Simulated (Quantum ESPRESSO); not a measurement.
# Monolayer P, strain +4 %: surface electronic structure, part 4 of 5

How far below the vacuum do the levels of monolayer P, strain +4 % lie, and where along the normal do they sit?

Quantum ESPRESSO 7.5; DFT, PBEsol, plane waves, ultrasoft GBRV pseudopotentials, scalar-relativistic.

So far: The starting structure; Relaxation; Self-consistent run; Planar potential and vacuum level; Projected DOS and spectra.

## Step 5: Projected DOS and spectra (continued)

Shapes are the site's partial DOS without matrix elements, which overweights lines from ligand s bands. Emission peaks, by row:

```csv
line,energy (eV),height (%)
P K-beta,-12.25,16.04
P K-beta,-9.346,24.31
P K-beta,-4.946,91.5
P K-beta,-3.146,100
P K-beta,-1.396,96.09
"P K-beta, E along x",-12.45,15.93
"P K-beta, E along x",-9.146,24.62
"P K-beta, E along x",-4.996,87.5
"P K-beta, E along x",-3.146,117
"P K-beta, E along x",-1.346,96.24
"P K-beta, E along y",-12.15,19.79
"P K-beta, E along y",-9.596,30.69
"P K-beta, E along y",-4.996,108.3
"P K-beta, E along y",-3.396,87.17
"P K-beta, E along z",-12.2,12.85
"P K-beta, E along z",-9.096,20.74
"P K-beta, E along z",-4.846,79.44
"P K-beta, E along z",-3.046,97.6
"P K-beta, E along z",-1.296,157.3
"P L2,3",-12.2,100
"P L2,3",-9.396,83.94
"P L2,3",-6.446,20.04
"P L2,3",-4.146,23.95
"P L2,3",-3.296,24.42
"P L2,3",-1.396,31.65
```

The spectra weight each projected shell by its atomic cross section (Dirac–Hartree–Slater) and angular factor, for linear light with the analyser at 54.7° from the polarisation. Broadening, on top of any smearing of the DOS itself: a Gaussian of 0.2 eV and a Lorentzian of 0.2 eV plus 0 times the binding energy (full widths). Each atom is damped by exp[−depth/(λ cos θ)], θ = 30° from the normal, λ from the universal curve. Curves are cut 10 eV under the photon energy, above any shell that the free atom's threshold puts out of reach, or at the lower edge of the window: 11.2 eV at 21.2 eV, 15.2 eV at 60 eV, 15.2 eV at 150 eV, 15.2 eV at 1486.7 eV and 15.2 eV at 8047.8 eV. Dipole terms alone, which is rough above 3 keV; no background, satellites or final-state effects.

Share of each shell in the spectrum's area (%), by photon energy:

```
shell  21.2 eV  60 eV  150 eV  1486.7 eV  8047.8 eV
 P 3s      5.3   34.3    34.0       70.1       91.7
 P 3p     94.7   65.7    66.0       29.9        8.3
```

## Step 6: Bands by layer

The bands are solved at chosen points on the fixed potential, and their plane-wave coefficients give each state's share by layer.

bands.in reads:

```
&control
  calculation = 'bands'
  prefix = 'pes'
  outdir = './tmp'
  pseudo_dir = './pp'
  verbosity = 'high'
/
&system
  ibrav = 0
  nat = 4
  ntyp = 1
  ecutwfc = 40.0
  ecutrho = 200.0
  occupations = 'smearing'
  nbnd = 18
  smearing = 'fd'
  degauss = 0.00147
/
&electrons
  conv_thr = 2.4e-08
  mixing_beta = 0.3
  electron_maxstep = 120
  mixing_mode = 'local-TF'
  diago_full_acc = .true.
/
ATOMIC_SPECIES
P 30.9738 p_pbesol_v1.5.uspp.F.UPF
CELL_PARAMETERS angstrom
 4.554472130 0.000000000 0.000000000
 0.000000000 3.449056200 0.000000000
 0.000000000 0.000000000 17.130767890
ATOMIC_POSITIONS crystal
P 0.410635640 0.000000000 0.560776590
P 0.089364360 0.500000000 0.560776590
P 0.910635640 0.500000000 0.439223410
P 0.589364360 0.000000000 0.439223410
K_POINTS crystal
48
 0.50000000 0.00000000 0.00000000 1
 0.45000000 0.00000000 0.00000000 1
 0.40000000 0.00000000 0.00000000 1
 0.35000000 0.00000000 0.00000000 1
 0.30000000 0.00000000 0.00000000 1
 0.25000000 0.00000000 0.00000000 1
 ! [... 40 more points ...]
 0.50000000 0.07142857 0.00000000 1
 0.50000000 0.03571429 0.00000000 1
```

The run is started by

```
$ OMP_NUM_THREADS=1 mpirun -n 4 pw.x -nk 4 -in bands.in > bands.out
```

Output:

```text
[banner, memory and clock lines left out]
Program PWSCF v.7.5 starts

          URL

     Atomic positions and unit cell read from directory:
     ./tmp/pes.save/

     Message from routine setup:
     using ibrav=0 with symmetry is DISCOURAGED, use correct ibrav instead

     G-vector sticks info

     bravais-lattice index     =            0
     lattice parameter (alat)  =       8.6067  a.u.
     unit-cell volume          =    1815.9829 (a.u.)^3
     number of atoms/cell      =            4
     number of atomic types    =            1
     number of electrons       =        20.00
     number of Kohn-Sham states=           18
     kinetic-energy cutoff     =      40.0000  Ry
     charge density cutoff     =     200.0000  Ry
     Exchange-correlation= SLA  PW   PSX  PSC
                           (   1   4  10   8   0   0   0)

     celldm(1)=   8.606705  celldm(2)=   0.000000  celldm(3)=   0.000000
     celldm(4)=   0.000000  celldm(5)=   0.000000  celldm(6)=   0.000000

     crystal axes: (cart. coord. in units of alat)
               a(1) = (   1.000000   0.000000   0.000000 )
               a(2) = (   0.000000   0.757290   0.000000 )
               a(3) = (   0.000000   0.000000   3.761307 )

     reciprocal axes: (cart. coord. in units 2 pi/alat)
               b(1) = (  1.000000  0.000000  0.000000 )
               b(2) = (  0.000000  1.320498  0.000000 )
               b(3) = (  0.000000  0.000000  0.265865 )

     PseudoPot. # 1 for P  read from file:
     ./pp/p_pbesol_v1.5.uspp.F.UPF
     Pseudo is Ultrasoft + core correction, Zval =  5.0
     Generated by new atomic code, or converted to UPF format
     Using radial grid of  903 points,  6 beta functions with:
                l(1) =   0
                l(2) =   0
                l(3) =   1
                l(4) =   1
                l(5) =   2
                l(6) =   2
     Q(r) pseudized with  8 coefficients,  rinner =    1.300   1.300   1.300
                                                       1.300   1.300

     atomic species   valence    mass     pseudopotential
     P                 5.00    30.97380     P ( 1.00)

      8 Sym. Ops., with inversion, found ( 4 have fractional translation)

                                    s                        frac. trans.

      isym =  1     identity

 cryst.   s( 1) = (     1          0          0      )
                  (     0          1          0      )
                  (     0          0          1      )

 cart.    s( 1) = (  1.0000000  0.0000000  0.0000000 )
                  (  0.0000000  1.0000000  0.0000000 )
                  (  0.0000000  0.0000000  1.0000000 )

      isym =  2     180 deg rotation - cart. axis [0,0,1]

 cryst.   s( 2) = (    -1          0          0      )    f =(  0.5000000 )
                  (     0         -1          0      )       (  0.5000000 )
                  (     0          0          1      )       (  0.0000000 )

 cart.    s( 2) = ( -1.0000000  0.0000000  0.0000000 )    f =(  0.5000000 )
                  (  0.0000000 -1.0000000  0.0000000 )       (  0.3786450 )
                  (  0.0000000  0.0000000  1.0000000 )       (  0.0000000 )

      isym =  3     180 deg rotation - cart. axis [0,1,0]

 cryst.   s( 3) = (    -1          0          0      )
                  (     0          1          0      )
                  (     0          0         -1      )

 cart.    s( 3) = ( -1.0000000  0.0000000  0.0000000 )
                  (  0.0000000  1.0000000  0.0000000 )
                  (  0.0000000  0.0000000 -1.0000000 )

      isym =  4     180 deg rotation - cart. axis [1,0,0]

 cryst.   s( 4) = (     1          0          0      )    f =(  0.5000000 )
                  (     0         -1          0      )       (  0.5000000 )
                  (     0          0         -1      )       (  0.0000000 )

 cart.    s( 4) = (  1.0000000  0.0000000  0.0000000 )    f =(  0.5000000 )
                  (  0.0000000 -1.0000000  0.0000000 )       (  0.3786450 )
                  (  0.0000000  0.0000000 -1.0000000 )       (  0.0000000 )

      isym =  5     inversion

 cryst.   s( 5) = (    -1          0          0      )
                  (     0         -1          0      )
                  (     0          0         -1      )

 cart.    s( 5) = ( -1.0000000  0.0000000  0.0000000 )
                  (  0.0000000 -1.0000000  0.0000000 )
                  (  0.0000000  0.0000000 -1.0000000 )

      isym =  6     inv. 180 deg rotation - cart. axis [0,0,1]

 cryst.   s( 6) = (     1          0          0      )    f =(  0.5000000 )
                  (     0          1          0      )       ( -0.5000000 )
                  (     0          0         -1      )       (  0.0000000 )

 cart.    s( 6) = (  1.0000000  0.0000000  0.0000000 )    f =(  0.5000000 )
                  (  0.0000000  1.0000000  0.0000000 )       ( -0.3786450 )
                  (  0.0000000  0.0000000 -1.0000000 )       (  0.0000000 )

      isym =  7     inv. 180 deg rotation - cart. axis [0,1,0]

 cryst.   s( 7) = (     1          0          0      )
                  (     0         -1          0      )
                  (     0          0          1      )

 cart.    s( 7) = (  1.0000000  0.0000000  0.0000000 )
                  (  0.0000000 -1.0000000  0.0000000 )
                  (  0.0000000  0.0000000  1.0000000 )

[...]
4        P      tau(   4) = (   0.5893644   0.0000000   1.6520541  )

   Crystallographic axes

     site n.     atom                  positions (cryst. coord.)
         1        P      tau(   1) = (  0.4106356  0.0000000  0.5607766  )
         2        P      tau(   2) = (  0.0893644  0.5000000  0.5607766  )
         3        P      tau(   3) = (  0.9106356  0.5000000  0.4392234  )
         4        P      tau(   4) = (  0.5893644  0.0000000  0.4392234  )

     number of k points=    48  Fermi-Dirac smearing, width (Ry)=  0.0015
                       cart. coord. in units 2pi/alat
        k(    1) = (   0.5000000   0.0000000   0.0000000), wk =   0.0416667
        k(    2) = (   0.4500000   0.0000000   0.0000000), wk =   0.0416667
        k(    3) = (   0.4000000   0.0000000   0.0000000), wk =   0.0416667
        k(    4) = (   0.3500000   0.0000000   0.0000000), wk =   0.0416667
        k(    5) = (   0.3000000   0.0000000   0.0000000), wk =   0.0416667
        k(    6) = (   0.2500000   0.0000000   0.0000000), wk =   0.0416667
        k(    7) = (   0.2000000   0.0000000   0.0000000), wk =   0.0416667
        k(    8) = (   0.1500000   0.0000000   0.0000000), wk =   0.0416667
        k(    9) = (   0.1000000   0.0000000   0.0000000), wk =   0.0416667
        k(   10) = (   0.0500000   0.0000000   0.0000000), wk =   0.0416667
[...]
cryst. coord.
[...]
k(   44) = (   0.5000000   0.1785714   0.0000000), wk =   0.0416667
        k(   45) = (   0.5000000   0.1428571   0.0000000), wk =   0.0416667
        k(   46) = (   0.5000000   0.1071429   0.0000000), wk =   0.0416667
        k(   47) = (   0.5000000   0.0714286   0.0000000), wk =   0.0416667
        k(   48) = (   0.5000000   0.0357143   0.0000000), wk =   0.0416667

     Dense  grid:    86839 G-vectors     FFT dimensions: (  40,  30, 150)

     Smooth grid:    62091 G-vectors     FFT dimensions: (  36,  30, 135)

     Dynamical RAM for                 wfc:       2.13 MB

     Dynamical RAM for     wfc (w. buffer):       2.13 MB

     Dynamical RAM for           str. fact:       1.33 MB

     Dynamical RAM for           local pot:       0.00 MB

     Dynamical RAM for          nlocal pot:       8.52 MB

     Dynamical RAM for                qrad:       1.14 MB

     Dynamical RAM for          rho,v,vnew:       8.10 MB

     Dynamical RAM for           G-vectors:       5.44 MB

     Dynamical RAM for          h,s,v(r/c):       0.06 MB

     Dynamical RAM for          <psi|beta>:       0.02 MB

     Dynamical RAM for                 psi:       4.26 MB

     Dynamical RAM for                hpsi:       4.26 MB

     Dynamical RAM for                spsi:       4.26 MB

     Dynamical RAM for      wfcinit/wfcrot:       4.27 MB

     Dynamical RAM for           addusdens:      63.93 MB

     The potential is recalculated from file :
     ./tmp/pes.save/charge-density

     negative rho (up, down):  2.905E-04 0.000E+00
     Starting wfcs are   16 randomized atomic wfcs +    2 random wfcs

     Band Structure Calculation
     Davidson diagonalization with overlap

     Computing kpt #:     1  of    12 on this pool

     Computing kpt #:     2  of    12 on this pool

     Computing kpt #:     3  of    12 on this pool

     Computing kpt #:     4  of    12 on this pool

     Computing kpt #:     5  of    12 on this pool

     Computing kpt #:     6  of    12 on this pool

     Computing kpt #:     7  of    12 on this pool

     Computing kpt #:     8  of    12 on this pool

     Computing kpt #:     9  of    12 on this pool

     Computing kpt #:    10  of    12 on this pool

     Computing kpt #:    11  of    12 on this pool

     Computing kpt #:    12  of    12 on this pool

     ethr =  1.20E-10,  avg # of iterations = 81.2

     End of band structure calculation

          k = 0.5000 0.0000 0.0000 (  7798 PWs)   bands (ev):

   -15.2957 -15.2957  -9.9307  -9.9307  -4.6535  -4.6535  -4.4271  -4.4271
    -2.9998  -2.9998  -0.1547  -0.1547   1.4965   1.4965   2.1456   2.1456
     4.5163   4.5163

          k = 0.4500 0.0000 0.0000 (  7782 PWs)   bands (ev):

   -15.4974 -15.0848 -10.1647  -9.6680  -4.7944  -4.6828  -4.5120  -4.1578
    -3.3835  -2.6381  -0.2393  -0.1250   1.3305   1.7004   1.8727   2.3986
     4.2637   4.7194

          k = 0.4000 0.0000 0.0000 (  7772 PWs)   bands (ev):

   -15.6860 -14.8699 -10.3670  -9.3802  -4.9305  -4.9206  -4.3743  -3.9369
    -3.7137  -2.3278  -0.3568  -0.1497   1.2045   1.5792   1.9392   2.6381
     4.0044   4.4885

          k = 0.3500 0.0000 0.0000 (  7774 PWs)   bands (ev):

   -15.8583 -14.6570 -10.5352  -9.0712  -5.1397  -5.0583  -4.2446  -4.2227
    -3.5230  -2.1159  -0.4541  -0.2159   1.1192   1.2718   2.2088   2.8697
     3.7621   4.1815

          k = 0.3000 0.0000 0.0000 (  7773 PWs)   bands (ev):

   -16.0117 -14.4530 -10.6673  -8.7459  -5.3405  -5.1747  -4.6069  -4.1271
    -3.2122  -2.0629  -0.4588  -0.3069   0.9606   1.0735   2.5042   3.0960
     3.5462   3.8961

          k = 0.2500 0.0000 0.0000 (  7757 PWs)   bands (ev):

[...]
3.3688   3.6368

          k = 0.2000 0.0000 0.0000 (  7783 PWs)   bands (ev):

[...]
3.4084   3.5552

          k = 0.1500 0.0000 0.0000 (  7773 PWs)   bands (ev):

[...]
3.4649   3.8013

          k = 0.1000 0.0000 0.0000 (  7777 PWs)   bands (ev):

[...]
3.7578   4.0063

          k = 0.0500 0.0000 0.0000 (  7769 PWs)   bands (ev):

[...]
k = 0.5000 0.2358 0.0000 (  7778 PWs)   bands (ev):

[...]
4.6405   4.6405

          k = 0.5000 0.1886 0.0000 (  7790 PWs)   bands (ev):

[...]
4.7954   4.7954

          k = 0.5000 0.1415 0.0000 (  7794 PWs)   bands (ev):

[...]
-2.7423  -2.7423   0.3370   0.3370   1.5503   1.5503   2.2420   2.2420
     4.6820   4.6820

          k = 0.5000 0.0943 0.0000 (  7786 PWs)   bands (ev):

   -15.2438 -15.2438  -9.9178  -9.9178  -5.1463  -5.1463  -4.4027  -4.4027
    -2.8093  -2.8093   0.0860   0.0860   1.4904   1.4904   2.1915   2.1915
     4.5916   4.5916

          k = 0.5000 0.0472 0.0000 (  7812 PWs)   bands (ev):

   -15.2827 -15.2827  -9.9271  -9.9271  -4.7983  -4.7983  -4.4202  -4.4202
    -2.9311  -2.9311  -0.0923  -0.0923   1.4901   1.4901   2.1579   2.1579
     4.5355   4.5355

     XML data file, pseudopotentials, collected wavefunctions

                                        0.00s GPU  (    1118 calls)
```

Run time: 63 s. Hardware: 4 MPI ranks of Intel Xeon at 2.70GHz, shared host.

A(k,E), total over k along the path and E. Zero: valence-band maximum.

Ten even steps from '0' (0.02 eV⁻¹) to '9' (3.84 eV⁻¹), each cell a mean:
```
641000001441214553135465566656
653112212433352146641125522566
125432244113323341245565565211
111332334214524411442210013531
543454333542486435300000000145
234445652123223442000000000011
000111210000000000000000000000
001002333210000000000000000000
023332111231000000000000000000
221342111112210012345542123542
412212333332232255432235554235
242122321012346621000000111111
555321122112345410000000134444
964210001232343452000001543369
246632110123210025300015200152
001465453321000001442252000420
000024565211233321147720003300
000001224654344455666641134000
000002333432210001111145541000
000021000120000000000001100000
000210000011000000000000000000
002100000001000000000000000000
```
Columns: k along the path (Å⁻¹) from 0 to 3.20; rows upwards: E (eV) from -7.30 to 3.77.

(Part 4 of 5 ends here.)

[Logs are printed without paths, hosts, clocks, repeated set-up lines and the standing remarks that a program may print on its own settings, such as how far it seeks lower states.]

[Hosts, paths, dates, database ids (printed as entryN), source tags and the programs' standing remarks are cut or masked in the printed files.]

[Maps of the electrostatic potential energy from the unnamed code leave out the sawtooth potential of an applied field or a dipole correction, so their vacuum need not be flat; work functions include it.]
